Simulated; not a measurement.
# Bands, cutoff and cost in G0W0 for Zr3N4 (R-3m), part 2 of 2

Wanted: a G0W0 gap for Zr3N4 (R-3m) that is converged in bands and cutoff, or an estimate of the limit.

G0W0 on LDA, plane waves, PAW; PAW set soft_1. Known limits of the many-body steps: not at the basis limit; no spin-orbit coupling.

So far. Step 4 (684 empty bands, screening to 230 eV): Against the run with 6×6×6 mesh, 317 empty bands, screening to 138 eV, PAW set soft_1 files, the gap moves by +0.09 eV.

### Step 5. Changing the k mesh: 4×4×4 mesh, 317 empty bands, screening to 138 eV, PAW set soft_1 files

A second mesh at equal bands and cutoff isolates the sampling error. Bands and cutoff differ from the step before, so it is read against an earlier run that matches them.

Contents of input.yaml:

```yaml
crystal:
  lattice:
    - [1.7177219876, 0.9917272519, 8.4506936434]
    - [-1.7177219876, 0.9917272519, 8.4506936434]
    - [0.0, -1.9834545038, 8.4506936434]
  atoms:
    - { symbol: Zr, position: [0.22195289, 0.22195289, 0.22195289] }
    - { symbol: Zr, position: [0.77804711, 0.77804711, 0.77804711] }
    - { symbol: Zr, position: [0.0, 0.0, 0.0] }
    - { symbol: "N", position: [0.62178125, 0.62178125, 0.62178125] }
    - { symbol: "N", position: [0.86793999, 0.86793999, 0.86793999] }
    - { symbol: "N", position: [0.13206001, 0.13206001, 0.13206001] }
    - { symbol: "N", position: [0.37821875, 0.37821875, 0.37821875] }
kpoints:
  mp_grid: { grid: [4, 4, 4] }
hamiltonian:
  xc: lda
  pseudopotentials: { kind: paw, paw: { folder: soft_1 }, xc_functional: pbe }
scf:
  occupations: { method: fixed }
gw:
  n_empty_bands: 317
  ecut_chi: 138
  qp_bands: [v2, c2]
  qp_kpoints: band_edges
  screening: { model: contour_deformation }
```

Command:

```sh
$ dft run input.yaml --threads 4 --pin off --max-ram 138240MiB --backend cuda --events-out ev --progress --plain --runs-dir out --devices 1 --max-vram 26GiB
```

Numbers of over 12 decimals in the logs are rounded to 6 here.

What it wrote:

```text
GPUs: using 1 of 1 available (devices: 1).
[...]
GPU FFT provider: cuFFT
GPU libraries: cuBLAS 13.8.2, cuFFT 12.4.0, cuSOLVER 12.3.4
Crystal: 7 atoms, lattice volume = 86.375 Å³
Basis set: ecut = 420 eV, 1709 PW (Γ)
Bands: 35, of which v1, the nominal top of the filled ones, is band 28 counted from 1 (27 counted from 0)
Symmetry: 12 space group operations
[...]
k-points: 13 of 64
[...]
1    30     16.1987   -11.3096    -5.3422   -17.4733  0.7642    17.0388    17.0202  root
[...]
12    27     12.8994   -20.6039     2.6870   -17.8733  0.7396    12.8559    12.8559  root
    12    28     13.2515   -20.4375     2.4591   -18.0108  0.7391    13.2838    13.2838  root
    12    29     15.2986   -10.6594    -5.3531   -16.8063  0.7697    16.1090    16.0924  root
    12    30     15.2986   -10.6594    -5.3531   -16.8063  0.7697    16.1090    16.0924  root
[key lines of the parts left out:]
SCF converged after 9 iterations
Free energy (F): -13739.591981 eV
Fermi energy:    13.967796 eV
```

It took 25 s on 1 × NVIDIA H100 80GB HBM3 (shared by 3 runs) with 4 threads of AMD EPYC 7R13 (Zen 3), shared host; peak memory 1.4 GiB; 34 s of CPU time.

Numbers from this step:

```
bands summed                                 : 345
RPA ε∞ on this mesh (eigenvalues)            : 9.503, 13.41, 13.41
plane waves in the screening matrix          : 329
G0W0 gap on the mesh                         : 1.606 eV
k of the valence top                         : 0, 0, 0
k of the conduction bottom                   : 0, -0.5, -0.5
starting gap on the mesh                     : 1.029 eV
least direct G0W0 gap on the computed points : 1.792 eV
```

Against the run with 6×6×6 mesh, 317 empty bands, screening to 138 eV, PAW set soft_1 files, the gap moves by −0.03 eV.

### Step 6. Changing the frequency model: 6×6×6 mesh, 317 empty bands, screening to 138 eV, plasmon pole, PAW set soft_1 files

A plasmon pole stands in for the full frequency dependence of the screening; this run shows what that costs in accuracy.

Edit input.yaml of step 5 so:

```diff
@@ -14,3 +14,3 @@
 kpoints:
-  mp_grid: { grid: [4, 4, 4] }
+  mp_grid: { grid: [6, 6, 6] }
 hamiltonian:
@@ -25,2 +25,2 @@
   qp_kpoints: band_edges
-  screening: { model: contour_deformation }
+  screening: { model: godby_needs }
```

What it wrote:

```text
GPUs: using 1 of 1 available (devices: 1).
[...]
GPU FFT provider: cuFFT
GPU libraries: cuBLAS 13.8.2, cuFFT 12.4.0, cuSOLVER 12.3.4
Crystal: 7 atoms, lattice volume = 86.375 Å³
Basis set: ecut = 420 eV, 1709 PW (Γ)
Bands: 35, of which v1, the nominal top of the filled ones, is band 28 counted from 1 (27 counted from 0)
Symmetry: 12 space group operations
[...]
k-points: 32 of 216
[...]
1    30     15.8878   -11.4737    -4.9821   -17.2994  0.8040    16.7347    16.7314  root
[...]
31    27     12.8837   -20.4588     2.6183   -17.8749  0.7773    12.9180    12.9181  root
    31    28     13.2460   -20.3373     2.4171   -18.0095  0.7794    13.3354    13.3354  root
    31    29     15.3027   -10.7932    -5.1912   -16.8051  0.8111    16.1264    16.1232  root
    31    30     15.3027   -10.7932    -5.1912   -16.8051  0.8111    16.1264    16.1232  root
[key lines of the parts left out:]
SCF converged after 9 iterations
Free energy (F): -13739.629998 eV
Fermi energy:    13.959209 eV
```

Wall time 3.9 min (1 × NVIDIA H100 80GB HBM3 (shared by 3 runs) with 4 threads); peak memory 3.7 GiB; 12 min of CPU time.

This step gave:

```yaml
bands_summed: 345
plasmon_pole_fit_frequency: 29.90 eV
rpa_eps_infinity_on_this_mesh_eigenvalues: 9.506, 11.79, 11.79
plane_waves_in_the_screening_matrix: 329
g0w0_gap_on_the_mesh: 1.568 eV
k_of_the_valence_top: 0, 0, 0
k_of_the_conduction_bottom: 0, -0.5, -0.5
starting_gap_on_the_mesh: 1.038 eV
least_direct_g0w0_gap_on_the_computed_points: 1.734 eV
```

Against the run with 6×6×6 mesh, 317 empty bands, screening to 138 eV, PAW set soft_1 files, the gap moves by −0.07 eV.

### Step 7. Changing the files: 6×6×6 mesh, 317 empty bands, screening to 138 eV, hard PAW files

Other atomic data (hard PAW) test the pseudisation: the cutoff goes from 420 to 870 eV, with the same valence electrons.

This step: G0W0 on LDA, plane waves, PAW.

Edit input.yaml of step 6 so:

```diff
@@ -17,3 +17,3 @@
   xc: lda
-  pseudopotentials: { kind: paw, paw: { folder: soft_1 }, xc_functional: pbe }
+  pseudopotentials: { kind: paw, source: dft }
 scf:
@@ -25,2 +25,2 @@
   qp_kpoints: band_edges
-  screening: { model: godby_needs }
+  screening: { model: contour_deformation }
```

What it wrote:

```text
GPUs: using 1 of 1 available (devices: 1).
[...]
GPU FFT provider: cuFFT
GPU libraries: cuBLAS 13.8.2, cuFFT 12.4.0, cuSOLVER 12.3.4
Crystal: 7 atoms, lattice volume = 86.375 Å³
Basis set: ecut = 870 eV, 5033 PW (Γ)
Bands: 35, of which v1, the nominal top of the filled ones, is band 28 counted from 1 (27 counted from 0)
Symmetry: 12 space group operations
[...]
k-points: 32 of 216
[...]
1    30     15.8195   -11.4827    -5.0480   -17.3097  0.7657    16.6103    16.5984  root
[...]
31    27     12.8131   -20.4587     2.5335   -17.8748  0.7436    12.7626    12.7627  root
    31    28     13.1793   -20.3336     2.3445   -18.0080  0.7441    13.1981    13.1981  root
    31    29     15.2346   -10.8063    -5.2202   -16.8205  0.7743    16.0403    16.0287  root
    31    30     15.2346   -10.8063    -5.2202   -16.8205  0.7743    16.0403    16.0287  root
[key lines of the parts left out:]
SCF converged after 9 iterations
Free energy (F): -13741.426953 eV
Fermi energy:    13.891854 eV
```

Elapsed: 4.1 min, on 1 × NVIDIA H100 80GB HBM3 (shared by 3 runs) with 4 threads; peak memory 2.9 GiB; 8.2 min of CPU time.

This step gave:

| Property | Result |
| --- | --- |
| bands summed | 345 |
| RPA ε∞ on this mesh (eigenvalues) | 9.506, 11.79, 11.79 |
| plane waves in the screening matrix | 329 |
| G0W0 gap on the mesh | 1.637 eV |
| k of the valence top | 0, 0, 0 |
| k of the conduction bottom | 0, -0.5, -0.5 |
| starting gap on the mesh | 1.036 eV |
| least direct G0W0 gap on the computed points | 1.819 eV |

Against the run with 6×6×6 mesh, 317 empty bands, screening to 138 eV, PAW set soft_1 files, the gap moves by +0.002 eV.

### Step 8. The runs together

Times are wall times on 1 × NVIDIA H100 80GB HBM3 (shared by 3 runs) with 4 threads of AMD EPYC 7R13 (Zen 3), shared host, good to a factor of about two.

```tsv
mesh	files	frequency	bands summed	cutoff (eV)	start (eV)	G0W0 (eV)	time	host memory (GiB)
6×6×6	PAW set soft_1	contour deformation	140	69	1.038	1.465	40 s	1.3
6×6×6	PAW set soft_1	contour deformation	345	138	1.038	1.635	1.7 min	2.0
6×6×6	PAW set soft_1	contour deformation	712	230	1.038	1.725	5.4 min	4.1
4×4×4	PAW set soft_1	contour deformation	345	138	1.029	1.606	25 s	1.4
6×6×6	PAW set soft_1	plasmon pole	345	138	1.038	1.568	3.9 min	3.7
6×6×6	hard PAW	contour deformation	345	138	1.036	1.637	4.1 min	2.9
```

How the two edges are built up, in eV (the quasiparticle level is the starting level plus Σx plus Σc less Vxc):

```tsv
run	edge	start	Σx	Σc	Vxc	Z	QP
140 bands	valence top	13.96	-20.55	2.74	-18.38	0.76	14.52
140 bands	conduction bottom	15.00	-11.06	-4.16	-16.21	0.78	15.99
345 bands	valence top	13.96	-20.55	2.24	-18.38	0.75	14.03
345 bands	conduction bottom	15.00	-11.06	-4.49	-16.21	0.77	15.66
712 bands	valence top	13.96	-20.55	2.00	-18.38	0.74	13.78
712 bands	conduction bottom	15.00	-11.06	-4.64	-16.21	0.77	15.50
```

### Step 9. Results

```json
{
 "140 bands, 69 eV": "1.465 eV",
 "345 bands, 138 eV": "1.635 eV",
 "712 bands, 230 eV": "1.725 eV",
 "estimated limit in bands and cutoff": "1.81 eV",
 "mesh and start": "6×6×6, LDA"
}
```

What this shows: A line in one over the bands through the two highest rungs gives 1.81 eV, +0.08 eV from the top rung; the pair below gives 1.75 eV, so the estimate is still climbing. The rungs stand 0.34 eV (140 bands), 0.17 eV (345 bands) and 0.08 eV (712 bands) from it. From 140 to 712 bands the gap moves by +0.26 eV while the time grows 8.0-fold. Σc changes by −0.74 eV at the valence top and −0.48 eV at the conduction bottom, so the levels themselves move more than the gap between them. On the 4×4×4 mesh in place of 6×6×6 the gap differs by −0.03 eV, of which −0.01 eV is already in the start. The plasmon-pole model gives −0.07 eV against contour deformation, 11 % of the correction, and saved no time in this program. Hard PAW files move the gap by +0.002 eV at equal bands and cutoff, −0.001 eV of it in the start. The cheapest rung within 0.1 eV of this estimate is that with 712 bands (5.4 min). The many-body steps are scalar-relativistic: spin-orbit coupling is not in them.

[Paths, hosts, dates, memory and timing lines, banners, echoed tables and standing remarks are left out of the program output.]

[Logs are printed without paths, hosts, clocks, repeated set-up lines and the standing remarks that a program may print on its own settings, such as how far it seeks lower states.]

[Runs of the session that timed out or met a known fault of the program may be left out.]

[Cells called generated may have been cut or substituted from an entry of the Crystallography Open Database or the Materials Project.]

[Hosts, paths, dates, database ids (printed as entryN), source tags and the programs' standing remarks are cut or masked in the printed files.]
